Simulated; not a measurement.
**MnO (Manganosite): which magnetic order is lowest**

A self-consistent run ends on one state, which hangs on the start. Several orders of MnO (Manganosite) are therefore started and their energies compared.

Program: an electronic-structure code. Level of theory: PBEsol with U = 3.2 eV on Mn d; plane-wave spin-polarised DFT, collinear, default PAW files, self-consistent single point. Results are calculated unless marked as measured.

### 1. The starting structure

It takes space group Fm-3m (No. 225, cubic). The conventional cell has a = 4.446 Å, b = 4.446 Å, c = 4.446 Å, α = 90.00°, β = 90.00°, γ = 90.00°. Nearest to Mn lie 6 O at 2.22 Å. O has 6 Mn at 2.22 Å nearest. Farther neighbours and most contacts between anions are not listed.

### 2. Run 1 (ferro +)

The first start has every moment pointing the same way.

The input, input.yaml:

```yaml
crystal:
  lattice:
    - [0.0, 2.223, 2.223]
    - [2.223, 0.0, 2.223]
    - [2.223, 2.223, 0.0]
  atoms:
    - { symbol: Mn, position: [0.0, 0.0, 0.0], spin: 4.5 }
    - { symbol: O, position: [0.5, 0.5, 0.5] }
magnetization:
  spin_polarized: true
kpoints:
  mp_grid: { grid: [10, 10, 10] }
hamiltonian:
  xc: pbesol
  hubbard: { sites: [{ species: Mn, l: d, u_eff: 3.2 }] }
scf:
  occupations: { method: fermi_dirac, width: 0.02 }
checkpoint:
  write: ground.run
  compress: false
  write_wavefunctions: false
  write_every: 100000
```

Launch:

```console
> dft run input.yaml --threads 2 --pin off --max-ram 5120MiB --backend cpu --events-out ev --progress --plain --runs-dir out
```

Numbers of over 12 decimals in the logs are rounded to 6 here.

Output:

```text
Mn: projections on atomic orbitals take those of the free atom [Ne] 3s2 3p6 3d5 4s2, of charge +0.00 (hamiltonian.pseudopotentials.projection_atoms); the dataset's partial waves leave at most 9.0e-7 of an orbital's norm unspanned inside its sphere
O: projections on atomic orbitals take those of the free atom [He] 2s2 2p4, of charge +0.00 (hamiltonian.pseudopotentials.projection_atoms); the dataset's partial waves leave at most 1.9e-8 of an orbital's norm unspanned inside its sphere
Engine: dft, aarch64-unknown-linux-gnu
Pseudopotentials: kind: paw
Pseudopotential: Mn, paw, valence charge 15, recommended cutoff 420 eV (normal), Mn.paw
Pseudopotential: O, paw, valence charge 6, recommended cutoff 420 eV (normal), O.paw
Functional definition: PBEsol
  exchange = pbesol_x
  correlation = pbesol_c
Crystal: 2 atoms, lattice volume = 21.971 Å³
Basis set: ecut = 420 eV, 411 PW (Γ)
Bands: 17, of which v1, the nominal top of the filled ones, is band 11 counted from 1 (10 counted from 0)
Symmetry: 48 space group operations
Space group: Fm-3m (ITA 225), of the structure as read, at distance tolerance 2.8e-5 Å
Magnetic group: BNS 225.116 (UNI 1618), of the structure as read, at distance tolerance 2.8e-5 Å
k-points: 47 of 1000
Non-local potential: Mn, projectors of the file, l = 0: 3, l = 1: 2, l = 2: 3, l = 3: 1
Non-local potential: O, projectors of the file, l = 0: 2, l = 1: 2, l = 2: 1
PAW form: soft (Blöchl's): semilocal exchange-correlation on the pseudo side does not see the compensation charge
PAW frozen core: Mn, regenerated for the run's functional, and the local potential with it (the file was generated under x = pbe(κ = 0.804, μ = 0.219515), c = pbe(β = 0.066725))
PAW frozen core: O, regenerated for the run's functional, and the local potential with it (the file was generated under x = pbe(κ = 0.804, μ = 0.219515), c = pbe(β = 0.066725))
PAW one-centre angular grid: Mn, 590 points (default); XC on 64 Gauss nodes
PAW one-centre angular grid: O, 110 points (default); XC on 64 Gauss nodes
Initial density: superposition of atomic densities (chi_scale 0.1, normalization cell, long waves kept (reshape's long-wave potential 0.00 eV rms))
Starting moments: Σ|m| = 4.5 μB on 1 of 2 sites
Initial wavefunctions: pseudopotential atomic-orbital guess
Functional: x = pbesol(κ = 0.804, μ = 0.123457), c = pbesol(β = 0.046)
SCF iter   1: F=—  HF=-4429.769920 eV  |F-HF|=—  |Δ(HF+E_count)|=         —  Δρ=1.08e-1 (↑1.08e-1 ↓1.00e-1)  dr2=7.56e0  dr2_m=1.77e-1  M=4.781 μB ∫|m|=4.781 μB  β_m=1.00  ethr=3.10e-3  ⟨swp⟩=3.9  Hψ=6584  notcnv=0
preconditioner: auto → none  [insulator: Δε(μ)=0.049 eV  Ē_g=13.498 eV  σ=0.020 eV  W_gap=0.54  n_scr=8 (ndim 8)  ℏωp=28.6 eV  f_vac=0.000  D(μ)=0.53/eV (n_scr^D=0)  ε∞_Penn≈5.5]
SCF iter   2: F=—  HF=-4428.727595 eV  |F-HF|=—  |Δ(HF+E_count)|=    1.04e0  Δρ=4.33e-2 (↑3.42e-2 ↓4.33e-2)  dr2=8.53e-1  dr2_m=1.04e-1  M=5.000 μB ∫|m|=5.000 μB  β_m=1.00  ethr=3.10e-3  ⟨swp⟩=3.0  Hψ=4168  notcnv=0  defer=128
SCF iter   3: F=—  HF=-4428.584015 eV  |F-HF|=—  |Δ(HF+E_count)|=   1.44e-1  Δρ=1.17e-2 (↑1.17e-2 ↓1.05e-2)  dr2=8.09e-2  dr2_m=3.64e-4  M=5.000 μB ∫|m|=5.000 μB  β_m=1.00  ethr=3.10e-3  ⟨swp⟩=2.1  Hψ=2566  notcnv=0  defer=132
SCF iter   4: F=—  HF=-4428.666578 eV  |F-HF|=—  |Δ(HF+E_count)|=   8.26e-2  Δρ=7.31e-3 (↑7.31e-3 ↓6.88e-3)  dr2=1.90e-2  dr2_m=1.56e-4  M=5.000 μB ∫|m|=5.000 μB  β_m=1.00  ethr=3.85e-4  ⟨swp⟩=2.2  Hψ=2591  notcnv=0  defer=132
SCF iter   5: F=—  HF=-4428.708991 eV  |F-HF|=—  |Δ(HF+E_count)|=   4.24e-2  Δρ=2.47e-3 (↑2.47e-3 ↓2.45e-3)  dr2=4.33e-3  dr2_m=1.33e-4  M=5.000 μB ∫|m|=5.000 μB  β_m=0.30  ethr=9.06e-5  ⟨swp⟩=2.4  Hψ=2496  notcnv=0  defer=132
Mixer restart at iter 5: flushing history
spin-set hold released at iteration 5 (site moments contracting): the magnetisation degrees of freedom join the quasi-Newton model from the next iteration; the mixer history was flushed
SCF iter   6: F=—  HF=-4428.726331 eV  |F-HF|=—  |Δ(HF+E_count)|=   1.73e-2  Δρ=7.63e-4 (↑7.63e-4 ↓5.01e-4)  dr2=1.28e-4  dr2_m=2.07e-5  M=5.000 μB ∫|m|=5.000 μB  β_m=0.56  ethr=2.06e-5  ⟨swp⟩=2.2  Hψ=2500  notcnv=0  defer=132
SCF iter   7: F=—  HF=-4428.746539 eV  |F-HF|=—  |Δ(HF+E_count)|=   2.02e-2  Δρ=3.99e-3 (↑3.99e-3 ↓3.97e-3)  dr2=1.16e-2  dr2_m=8.99e-5  M=5.000 μB ∫|m|=5.000 μB  β_m=0.45  ethr=6.08e-7  ⟨swp⟩=2.9  Hψ=3338  notcnv=0  defer=132
SCF iter   8: F=—  HF=-4428.744151 eV  |F-HF|=—  |Δ(HF+E_count)|=   2.39e-3  Δρ=1.03e-4 (↑1.02e-4 ↓1.03e-4)  dr2=1.47e-6  dr2_m=1.51e-6  M=5.000 μB ∫|m|=5.000 μB  β_m=0.45  ethr=6.08e-7  ⟨swp⟩=2.8  Hψ=3379  notcnv=0  defer=133
SCF iter   9: F=—  HF=-4428.744151 eV  |F-HF|=—  |Δ(HF+E_count)|=   4.24e-7  Δρ=6.12e-5 (↑6.12e-5 ↓4.88e-5)  dr2=6.95e-8  dr2_m=5.83e-7  M=5.000 μB ∫|m|=5.000 μB  β_m=0.70  ethr=4.76e-10  ⟨swp⟩=1.6  Hψ=4446  notcnv=0
iter 10 met the thresholds in force, and the SCF goes on: an eigenvalue changes by 0.54 meV, over its tolerance of 0.50 meV (output.eigenvalues, Limitations)
SCF iter  10: F=-4428.744152 eV  HF=-4428.744152 eV  |F-HF|=2.43e-8  |Δ(HF+E_count)|=   4.58e-7  Δρ=1.40e-5 (↑7.70e-6 ↓1.40e-5)  dr2=3.28e-8  dr2_m=1.32e-8  M=5.000 μB ∫|m|=5.000 μB  β_m=0.66  ethr=3.31e-10  ⟨swp⟩=2.6  Hψ=3081  notcnv=0
SCF iter  11: F=-4428.744152 eV  HF=-4428.744152 eV  |F-HF|=4.32e-10  |Δ(HF+E_count)|=   1.02e-9  Δρ=3.93e-6 (↑2.63e-6 ↓3.93e-6)  dr2=5.50e-10  dr2_m=2.09e-9  M=5.000 μB ∫|m|=5.000 μB  ethr=1.56e-10  ⟨swp⟩=1.0  Hψ=4157  notcnv=0
SCF 1 converged in 11 iterations: F = -4428.744152 eV  dr2 = 5.50e-10
  greatest PAW one-centre occupation: 1.004 electrons in one spin orbital (limit 2), on the Mn atom at site 0 (counted from 0), in its partial waves of l = 1
SCF converged after 11 iterations
an eigenvalue changed by more than its tolerance at an iteration that met the thresholds in force, so the SCF went on 1 time: the last check found none over its tolerance
Magnetization: 5.0000 μB (13.0000 up, 8.0000 down)
Absolute magnetization: 5.0000 μB (∫|ρ↑−ρ↓|, with the PAW one-centre terms)
Spin contamination: 0.0048 ħ² per cell (⟨S²⟩ above its minimum at these occupations)
Per-site moments (μB) at R_I (Å): [(4.252024, 0.9169875), (0.195574, 0.9169875)]
Free energy (F): -4428.744152 eV
Harris-Foulkes:  -4428.744152 eV  (|F-HF|=4.32e-10)
Internal energy: -4428.744068 eV  (E = F + TS)
E sigma→0 (E₀):  -4428.744110 eV
Entropy (-TS):   -0.000084 eV (-0.042 meV/atom)
Fermi energy:    12.844987 eV
--- Per-component energies (eV) ---
  E_band       = -255.941120
  E_kinetic    = 472.977109
  E_local      = -2230.401402  (includes V_loc(G=0)·N_el)
  E_nonlocal   = 305.033550
  E_hartree    = 891.634440
  E_xc         = -182.584938
  E_vxc        = -234.436652  (∫ρ·V_xc dr)
  E_hubbard    = 0.452966  (on-site DFT+U / exact-exchange correction)
  E_vhub       = -7.525228  (the Hubbard potential's part of the band-sum identity)
  E_paw        = -1430.570613  (= ΣΔE_a)
  E_vpaw       = -344.859479  (= ΣTr[D̂ρ^β])
  E_aug_tail   = 0.002400  (compensation charges beyond the density's cutoff)
  E_ewald      = -2255.492519
  E_core_change = 0.204938  (= ΣΔE_core)
  E_smearing   = -0.000084  (= −TS)
  E_closure    = -0.000000  (closes the sum)
  Σ components = -4428.744152   (vs F -4428.744152, Δ=0.00e0)
Occupation matrices written to <dir>
```

The job ended after 1.7 s (2 threads of Arm Neoverse V2, shared host; peak memory 0.29 GiB).

Site moment by atom:

| atom | site moment (μB) |
| --- | --- |
| Mn1 | 4.25 |
| O2 | 0.20 |

The run ends ferromagnetic, with moments up to 4.25 μB.

### 3. Start 2: antiferro q=(0,1/2,1/2) +−

Wavevectors q are in fractions of the reciprocal vectors of the first cell as typed.

Opposed moments come next; the k mesh has the same density, so that energies compare.

To compare like with like, the orbital state of the lowest run so far is carried over.

The cell is doubled to 4 atoms to hold this order.

The input, input.yaml:

```yaml
crystal:
  lattice:
    - [0.0, 2.223, 2.223]
    - [4.446, 0.0, 4.446]
    - [4.446, 2.223, 2.223]
  atoms:
    - { symbol: Mn, position: [0.0, 0.0, 0.0], spin: 4.5 }
    - { symbol: Mn, position: [0.0, 0.5, 0.0], spin: -4.5 }
    - { symbol: O, position: [0.5, 0.0, 0.5] }
    - { symbol: O, position: [0.5, 0.5, 0.5] }
magnetization:
  spin_polarized: true
kpoints:
  mp_grid: { grid: [10, 5, 10] }
hamiltonian:
  xc: pbesol
  hubbard:
    occupation_matrices:
      a0_more:
        matrix:
          - [0.9936, 0.0, 0.0, 0.0, 0.0]
          - [0.0, 0.998, 0.0, 0.0, 0.0]
          - [0.0, 0.0, 0.998, 0.0, 0.0]
          - [0.0, 0.0, 0.0, 0.9936, 0.0]
          - [0.0, 0.0, 0.0, 0.0, 0.998]
      a0_less:
        matrix:
          - [0.0943, 0.0, 0.0, 0.0, 0.0]
          - [0.0, 0.0328, 0.0, 0.0, 0.0]
          - [0.0, 0.0, 0.0328, 0.0, 0.0]
          - [0.0, 0.0, 0.0, 0.0943, 0.0]
          - [0.0, 0.0, 0.0, 0.0, 0.0328]
    sites:
      - { site: 0, l: d, u_eff: 3.2, starting_ns: [{ spin: up, occupation_matrix: a0_more }, { spin: down, occupation_matrix: a0_less }] }
      - { site: 1, l: d, u_eff: 3.2, starting_ns: [{ spin: up, occupation_matrix: a0_less }, { spin: down, occupation_matrix: a0_more }] }
scf:
  occupations: { method: fermi_dirac, width: 0.02 }
  lower_state_search: "off"
checkpoint:
  write: ground.run
  compress: false
  write_wavefunctions: false
  write_every: 100000
```

Output:

```text
basis.fft_grid_basis auto: the FFT boxes are laid along the combinations [[1, 0, 0], [0, 1, -1], [-1, 0, 1]] of the cell's own vectors, 3.144, 3.144 and 4.446 Å long. The dense box has 24×24×30 points. Along the cell's own vectors, as sized, it would have 24×45×40, 2.50 times as many. basis.fft_grid_basis: typed keeps the cell's own vectors: state it where this run's energies or levels are differenced outside the engine with another run's, or held beside a run that keeps those vectors.
[...]
Crystal: 4 atoms, lattice volume = 43.942 Å³
Basis set: ecut = 420 eV, 855 PW (Γ), FFT grids on a1, a2−a3, −a1+a3
Bands: 31, of which v1, the nominal top of the filled ones, is band 21 counted from 1 (20 counted from 0)
Symmetry: 16 space group operations
[...]
k-points: 63 of 500
[...]
Starting moments: Σ|m| = 9 μB on 2 of 4 sites
Starting magnetic order: antiferromagnet; a translation exchanges its spin sublattices: spin-degenerate at every k-point
[...]
SCF iter   1: F=—  HF=-8859.749391 eV  |F-HF|=—  |Δ(HF+E_count)|=         —  Δρ=1.04e-1 (↑1.04e-1 ↓1.04e-1)  dr2=1.52e1  dr2_m=2.60e-1  M=0.000 μB ∫|m|=9.076 μB  β_m=1.00  ethr=3.10e-3  ⟨swp⟩=4.1  Hψ=6730  notcnv=0  defer=1
[...]
spin=Collinear: Kerker preconditioning applied to the charge; magnetization (m = ρ↑ − ρ↓) channel mixes plain (no charge-response kernel on spin).
SCF iter   2: F=—  HF=-8857.660350 eV  |F-HF|=—  |Δ(HF+E_count)|=    2.09e0  Δρ=4.23e-2 (↑4.23e-2 ↓4.23e-2)  dr2=1.64e0  dr2_m=3.14e-1  M=0.000 μB ∫|m|=9.530 μB  β_m=1.00  ethr=3.10e-3  ⟨swp⟩=3.0  Hψ=4263  notcnv=0  defer=247
[...]
SCF iter  11: F=-8857.600404 eV  HF=-8857.600404 eV  |F-HF|=3.08e-9  |Δ(HF+E_count)|=   5.85e-8  Δρ=4.88e-6 (↑4.88e-6 ↓4.88e-6)  dr2=1.00e-9  dr2_m=9.07e-9  M=0.000 μB ∫|m|=9.620 μB  ethr=2.38e-10  ⟨swp⟩=2.9  Hψ=3824  notcnv=0
SCF 1 converged in 11 iterations: F = -8857.600404 eV  dr2 = 1.00e-9
[...]
SCF converged after 11 iterations
Magnetization: 0.0000 μB (21.0000 up, 21.0000 down)
Absolute magnetization: 9.6203 μB (∫|ρ↑−ρ↓|, with the PAW one-centre terms)
[...]
Per-site moments (μB) at R_I (Å): [(4.236310, 0.9169875), (-4.236310, 0.9169875), (-0.065213, 0.9169875), (0.065213, 0.9169875)]
Free energy (F): -8857.600404 eV
[...]
Internal energy: -8857.600404 eV  (E = F + TS)
E sigma→0 (E₀):  -8857.600404 eV
Entropy (-TS):   -0.000000 eV (-0.000 meV/atom)
Fermi energy:    13.056134 eV
[...]
--- Specified on-site occupations, and those of the state reported ---
  electrons in the specified blocks: 10.5364 specified, 10.5358 found
  site 0 (l=d) ↓: largest change of an orbital's occupation 0.0046; electrons 0.2870 specified, 0.2957 found; spectral distance 0.0067
  site 1 (l=d) ↑: largest change of an orbital's occupation 0.0046; electrons 0.2870 specified, 0.2957 found; spectral distance 0.0067
[...]
Occupation matrices written to <dir>
```

Wall time 2.6 s (2 threads); peak memory 0.41 GiB; 5 s of CPU time.

Site moment by atom:

| atom | site moment (μB) |
| --- | --- |
| Mn1 | 4.24 |
| Mn2 | -4.24 |
| O3 | -0.07 |
| O4 | 0.07 |

The run ends antiferromagnetic, with moments up to 4.24 μB, 28.0 meV an atom below the first run in free energy.

### 4. Order 3, typed as antiferro q=(0,0,1/2) +−

The density is converged from the given moments; the state reached depends on that start.

The shells start from the occupation matrices of the lowest run so far, in the hope that the orders share one orbital state.

The cell is doubled to 4 atoms to hold this order.

This run holds the same structure in another cell (b 6.288 → 3.144 Å, c 5.445 → 6.288 Å, α 30.0 → 60.0°, β 54.7 → 60.0°).

The input, input.yaml:

```yaml
crystal:
  lattice:
    - [0.0, 2.223, 2.223]
    - [2.223, 0.0, 2.223]
    - [4.446, 4.446, 0.0]
  atoms:
    - { symbol: Mn, position: [0.0, 0.0, 0.0], spin: 4.5 }
    - { symbol: Mn, position: [0.0, 0.0, 0.5], spin: -4.5 }
    - { symbol: O, position: [0.5, 0.5, 0.25] }
    - { symbol: O, position: [0.5, 0.5, 0.75] }
magnetization:
  spin_polarized: true
kpoints:
  mp_grid: { grid: [10, 10, 5] }
hamiltonian:
  xc: pbesol
  hubbard:
    occupation_matrices:
      a0_more:
        matrix:
          - [0.9933, 0.0, 0.0, -0.0001, 0.0]
          - [0.0, 0.9938, 0.0, 0.0, 0.0]
          - [0.0, 0.0, 0.9979, 0.0, 0.0]
          - [-0.0001, 0.0, 0.0, 0.9934, 0.0]
          - [0.0, 0.0, 0.0, 0.0, 0.9938]
      a0_less:
        matrix:
          - [0.0948, 0.0, 0.0, 0.0011, 0.0]
          - [0.0, 0.0374, 0.0, 0.0, 0.0]
          - [0.0, 0.0, 0.0327, 0.0, 0.0]
          - [0.0011, 0.0, 0.0, 0.0935, 0.0]
          - [0.0, 0.0, 0.0, 0.0, 0.0374]
    sites:
      - { site: 0, l: d, u_eff: 3.2, starting_ns: [{ spin: up, occupation_matrix: a0_more }, { spin: down, occupation_matrix: a0_less }] }
      - { site: 1, l: d, u_eff: 3.2, starting_ns: [{ spin: up, occupation_matrix: a0_less }, { spin: down, occupation_matrix: a0_more }] }
scf:
  occupations: { method: fermi_dirac, width: 0.02 }
  lower_state_search: "off"
checkpoint:
  write: ground.run
  compress: false
  write_wavefunctions: false
  write_every: 100000
```

Output:

```text
[...]
Free energy (F): -8857.656285 eV
[...]
Internal energy: -8857.656285 eV  (E = F + TS)
E sigma→0 (E₀):  -8857.656285 eV
Fermi energy:    12.560749 eV
[...]
--- Specified on-site occupations, and those of the state reported ---
  electrons in the specified blocks: 10.5360 specified, 10.5773 found
[...]
Occupation matrices written to <dir>
[key lines of the parts left out:]
SCF converged after 11 iterations
Magnetization: 0.0000 μB (21.0000 up, 21.0000 down)
```

Run time: 19 s. Hardware: 2 threads; peak memory 0.8 GiB.

Site moment by atom:

| atom | site moment (μB) |
| --- | --- |
| Mn1 | 4.20 |
| Mn2 | -4.20 |
| O3 | 0.00 |
| O4 | 0.00 |

The run ends antiferromagnetic, with moments up to 4.20 μB, 42.0 meV an atom below the first run in free energy.

[end of part 1 of 2]

[Logs and program files are shortened in this print: banners, set-up blocks, solver, clock and traceback lines can be left out without a mark of their own.]

[Logs are printed without paths, hosts, clocks, repeated set-up lines and the standing remarks that a program may print on its own settings, such as how far it seeks lower states.]

[Hosts, paths, dates, database ids (printed as entryN), source tags and the programs' standing remarks are cut or masked in the printed files.]

[Where a cell is said to come from a database of computed structures, the database is the Materials Project.]
